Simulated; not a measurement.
## How many bands does the GW gap of TlGaSe2 (I4/mcm) need?

Aim: see how the G0W0 gap of TlGaSe2 (I4/mcm) on PBE moves with empty bands and screening cutoff, and what each rung costs.

Calculated with an electronic-structure code; G0W0 on PBE, plane waves, PAW.

This is a report of a sequence of runs, with most program output left out.

**1. The starting structure**

Symmetry: I4/mcm, No. 140, tetragonal system. Conventional cell: a = 8.053 Å, b = 8.053 Å, c = 6.417 Å, α = 90.00°, β = 90.00°, γ = 90.00°. Nearest to Tl lie 2 Tl at 3.21 Å and 8 Se at 3.44 Å. Ga has 4 Se at 2.40 Å nearest. Nearest to Se lie 2 Ga at 2.40 Å and 4 Tl at 3.44 Å. Farther neighbours and most contacts between anions are not listed.

The cell and positions come from the Crystallography Open Database and are kept as given unless a step says otherwise. Spin-orbit coupling is left out unless a step names it. The default PAW set here is soft_2. Its files were made with PBE.

**2. 338 empty bands, screening to 80 eV**

Now the one-shot GW correction: screening in the RPA, then the self-energy of the levels asked for.

Contents of input.yaml:

```yaml
crystal:
  lattice:
    - [-4.0265, 4.0265, 3.2085]
    - [4.0265, -4.0265, 3.2085]
    - [4.0265, 4.0265, -3.2085]
  atoms:
    - { symbol: Tl, position: [0.25, 0.25, 0.0] }
    - { symbol: Tl, position: [0.75, 0.75, 0.0] }
    - { symbol: Ga, position: [0.75, 0.25, 0.5] }
    - { symbol: Ga, position: [0.25, 0.75, 0.5] }
    - { symbol: Se, position: [0.657, 0.157, 0.814] }
    - { symbol: Se, position: [0.157, 0.343, 0.5] }
    - { symbol: Se, position: [0.343, 0.843, 0.186] }
    - { symbol: Se, position: [0.843, 0.657, 0.5] }
kpoints:
  mp_grid: { grid: [4, 4, 4] }
hamiltonian:
  xc: pbe
scf:
  occupations: { method: fixed }
gw:
  n_empty_bands: 338
  ecut_chi: 80.0
  qp_bands: [v2, c2]
  qp_kpoints: band_edges
  screening: { model: contour_deformation }
```

The run is started by

```bash
$ dft run input.yaml --threads 3 --pin off --max-ram 64512MiB --backend cuda --events-out ev --progress --plain --runs-dir out --devices 1 --max-vram 24GiB  # rebuilt from the run's record
```

Elapsed: 29 s, on 1 × NVIDIA H100 80GB HBM3 (shared by 3 runs) with 3 threads of AMD EPYC 7R13 (Zen 3), shared host; peak memory 1.9 GiB.

Numbers from this step:

```
bands summed                                 : 396
RPA ε∞ on this mesh (eigenvalues)            : 8.744, 8.744, 9.290
plane waves in the screening matrix          : 341
q-points in the mesh                         : 64
G0W0 gap on the mesh                         : 1.023 eV
k of the valence top                         : -0.5, -0.5, -0.5
k of the conduction bottom                   : -0.5, -0.5, -0.5
starting gap on the mesh                     : 0.4638 eV
Z at the valence top                         : 0.7615
Z at the conduction bottom                   : 0.7941
least direct G0W0 gap on the computed points : 1.023 eV
```

The gap on the mesh goes from 0.46 eV to 1.02 eV, a correction of +0.56 eV. Between the two edge states, bare exchange in place of the xc potential would open the gap by 4.84 eV, and correlation takes back 4.28 eV.

**3. 956 empty bands, screening to 160 eV**

Another rung: the empty bands reach about as high as the screening cutoff, so the two stay in balance.

Changes to input.yaml since step 2:

```diff
@@ -21,4 +21,4 @@
 gw:
-  n_empty_bands: 338
-  ecut_chi: 80.0
+  n_empty_bands: 956
+  ecut_chi: 160.0
   qp_bands: [v2, c2]
```

Elapsed: 70 s, on 1 × NVIDIA H100 80GB HBM3 (shared by 3 runs) with 3 threads; peak memory 4.5 GiB.

This step gave:

* bands summed: 1014
* RPA ε∞ on this mesh (eigenvalues): 8.738, 8.738, 9.285
* plane waves in the screening matrix: 987
* q-points in the mesh: 64
* G0W0 gap on the mesh: 1.164 eV
* k of the valence top: -0.5, -0.5, -0.5
* k of the conduction bottom: -0.5, -0.5, -0.5
* starting gap on the mesh: 0.4638 eV
* Z at the valence top: 0.7597
* Z at the conduction bottom: 0.7937
* least direct G0W0 gap on the computed points: 1.164 eV

Against the run with 4×4×4 mesh, 338 empty bands, screening to 80 eV, the gap moves by +0.14 eV.

**4. Changing the frequency model: 4×4×4 mesh, 956 empty bands, screening to 160 eV, plasmon pole**

A plasmon pole stands in for the full frequency dependence of the screening; this run shows what that costs in accuracy.

Changes to input.yaml since step 3:

```diff
@@ -25,2 +25,2 @@
   qp_kpoints: band_edges
-  screening: { model: contour_deformation }
+  screening: { model: godby_needs }
```

Elapsed: 85 s, on 1 × NVIDIA H100 80GB HBM3 (shared by 3 runs) with 3 threads; peak memory 7.9 GiB; 3.1 min of CPU time.

Numbers from this step:

* bands summed: 1014
* plasmon-pole fit frequency: 27.73 eV
* RPA ε∞ on this mesh (eigenvalues): 8.738, 8.738, 9.285
* plane waves in the screening matrix: 987
* G0W0 gap on the mesh: 1.118 eV
* k of the valence top: -0.5, -0.5, -0.5
* k of the conduction bottom: -0.5, -0.5, -0.5
* starting gap on the mesh: 0.4638 eV
* least direct G0W0 gap on the computed points: 1.118 eV

Against the run with 4×4×4 mesh, 956 empty bands, screening to 160 eV, the gap moves by −0.05 eV.

**5. The runs together**

Times are wall times on 1 × NVIDIA H100 80GB HBM3 (shared by 3 runs) with 3 threads of AMD EPYC 7R13 (Zen 3), shared host, good to a factor of about two.

```csv
mesh,files,frequency,bands summed,cutoff (eV),start (eV),G0W0 (eV),time,host memory (GiB)
4×4×4,default PAW,contour deformation,396,80,0.464,1.023,29 s,1.9
4×4×4,default PAW,contour deformation,1014,160,0.464,1.164,70 s,4.5
4×4×4,default PAW,plasmon pole,1014,160,0.464,1.118,85 s,7.9
```

The parts of the quasiparticle energy at the two band edges (eV; QP = start + Σx + Σc − Vxc):

```csv
run,edge,start,Σx,Σc,Vxc,Z,QP
396 bands,valence top,7.61,-17.56,1.42,-15.73,0.76,7.20
396 bands,conduction bottom,8.07,-8.43,-2.87,-11.45,0.79,8.22
1014 bands,valence top,7.61,-17.56,1.09,-15.73,0.76,6.87
1014 bands,conduction bottom,8.07,-8.43,-3.06,-11.45,0.79,8.03
```

**6. What came out**

| Quantity | Value |
| --- | --- |
| 396 bands, 80 eV | 1.023 eV |
| 1014 bands, 160 eV | 1.164 eV |
| estimated limit in bands and cutoff | 1.25 eV |
| mesh and start | 4×4×4, PBE |

In words: A line in one over the bands through the two rungs gives 1.25 eV, +0.09 eV from the top rung; with two points alone it is an unchecked estimate. The rungs stand 0.23 eV (396 bands) and 0.09 eV (1014 bands) from it. From 396 to 1014 bands the gap moves by +0.14 eV while the time grows 2.5-fold. Σc changes by −0.33 eV at the valence top and −0.19 eV at the conduction bottom, so the levels themselves move more than the gap between them. The plasmon-pole model gives −0.05 eV against contour deformation, 7 % of the correction, and saved no time in this program. Where an edge is built on 6p states of lead, bismuth or thallium, scalar-relativistic gaps usually stand too wide, by a few tenths to over one eV. The many-body steps are scalar-relativistic: spin-orbit coupling is not in them.

[Paths, hosts, dates, memory and timing lines, banners, echoed tables and standing remarks are left out of the program output.]

[Logs are printed without paths, hosts, clocks, repeated set-up lines and the standing remarks that a program may print on its own settings, such as how far it seeks lower states.]

[Runs of the session that timed out or met a known fault of the program may be left out.]

[Cells called generated may have been cut or substituted from an entry of the Crystallography Open Database or the Materials Project.]

[Hosts, paths, dates, database ids (printed as entryN), source tags and the programs' standing remarks are cut or masked in the printed files.]
